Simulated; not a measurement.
**Bands by layer and vacuum level of monolayer H-MoSe2**

The cell holds 3 atoms: 2 Se and 1 Mo. Cell: a = 3.292 Å, b = 3.292 Å, c = 18.226 Å, α = 90.0°, β = 90.0°, γ = 120.0°. It derives from MoSe2. How the cell was made: sheets cut from a layered crystal; 1 sheet; biaxial strain (%): 0.; then relaxed. Regions: L1, 1 atom (1 Se); L2, 1 atom (1 Mo); L3, 1 atom (1 Se). Vacuum lies along c.

```xyz
3
Lattice="3.2920 0.0000 0.0000 -1.6460 2.8510 0.0000 0.0000 0.0000 18.2255" Properties=species:S:1:pos:R:3
Se    0.0000    0.0000   10.7625
Mo    0.0000    1.9006    9.1117
Se    0.0000    0.0000    7.4609
```

* method: DFT, PBEsol, plane-wave PAW, scalar-relativistic; PAW set soft_1
* program: unnamed code
* settings of one run: cutoff 420 eV, 12×12×1 k-mesh, Fermi-Dirac occupations, smearing width 0.02 eV, photon energies (21.2, 100, 400, 1486.7, 5414.7) eV, gaussian fwhm 0.3 eV, lorentzian fwhm at zero 0.1 eV, lorentzian slope 0.03 eV per eV, sample temperature 300 K, light linear, analyser angle 10 deg from the beam (unpolarised) or the polarisation (linear), emission gaussian fwhm 0.3 eV, DOS method Gaussian, spectral half width 0.15 eV, supercell matrix ([1, 0, 0], [0, 1, 0], [0, 0, 1]), paw, PAW set soft 1
* cost: 2 runs, 39 s in all on 4 threads of Intel Xeon at 2.50GHz (Skylake/Cascade Lake), shared host (the runs of this entry)
* notes: The program’s warnings: structure snapped to symmetry. The affinity uses the Kohn–Sham gap, which is too small, so the true affinity is lower and the true ionisation potential usually higher.
* ionisation potential: 5.40 eV
* electron affinity (Kohn–Sham): 3.90 eV

The valence top of monolayer H-MoSe2 lies 5.40 eV below the vacuum and the lowest empty level 3.90 eV. The gap on the path is direct at K.

[Logs are printed without paths, hosts, clocks, repeated set-up lines and the standing remarks that a program may print on its own settings, such as how far it seeks lower states.]

[Hosts, paths, dates, database ids (printed as entryN), source tags and the programs' standing remarks are cut or masked in the printed files.]

[Maps of the electrostatic potential energy from the program leave out the sawtooth potential of an applied field or a dipole correction, so their vacuum need not be flat; work functions include it.]
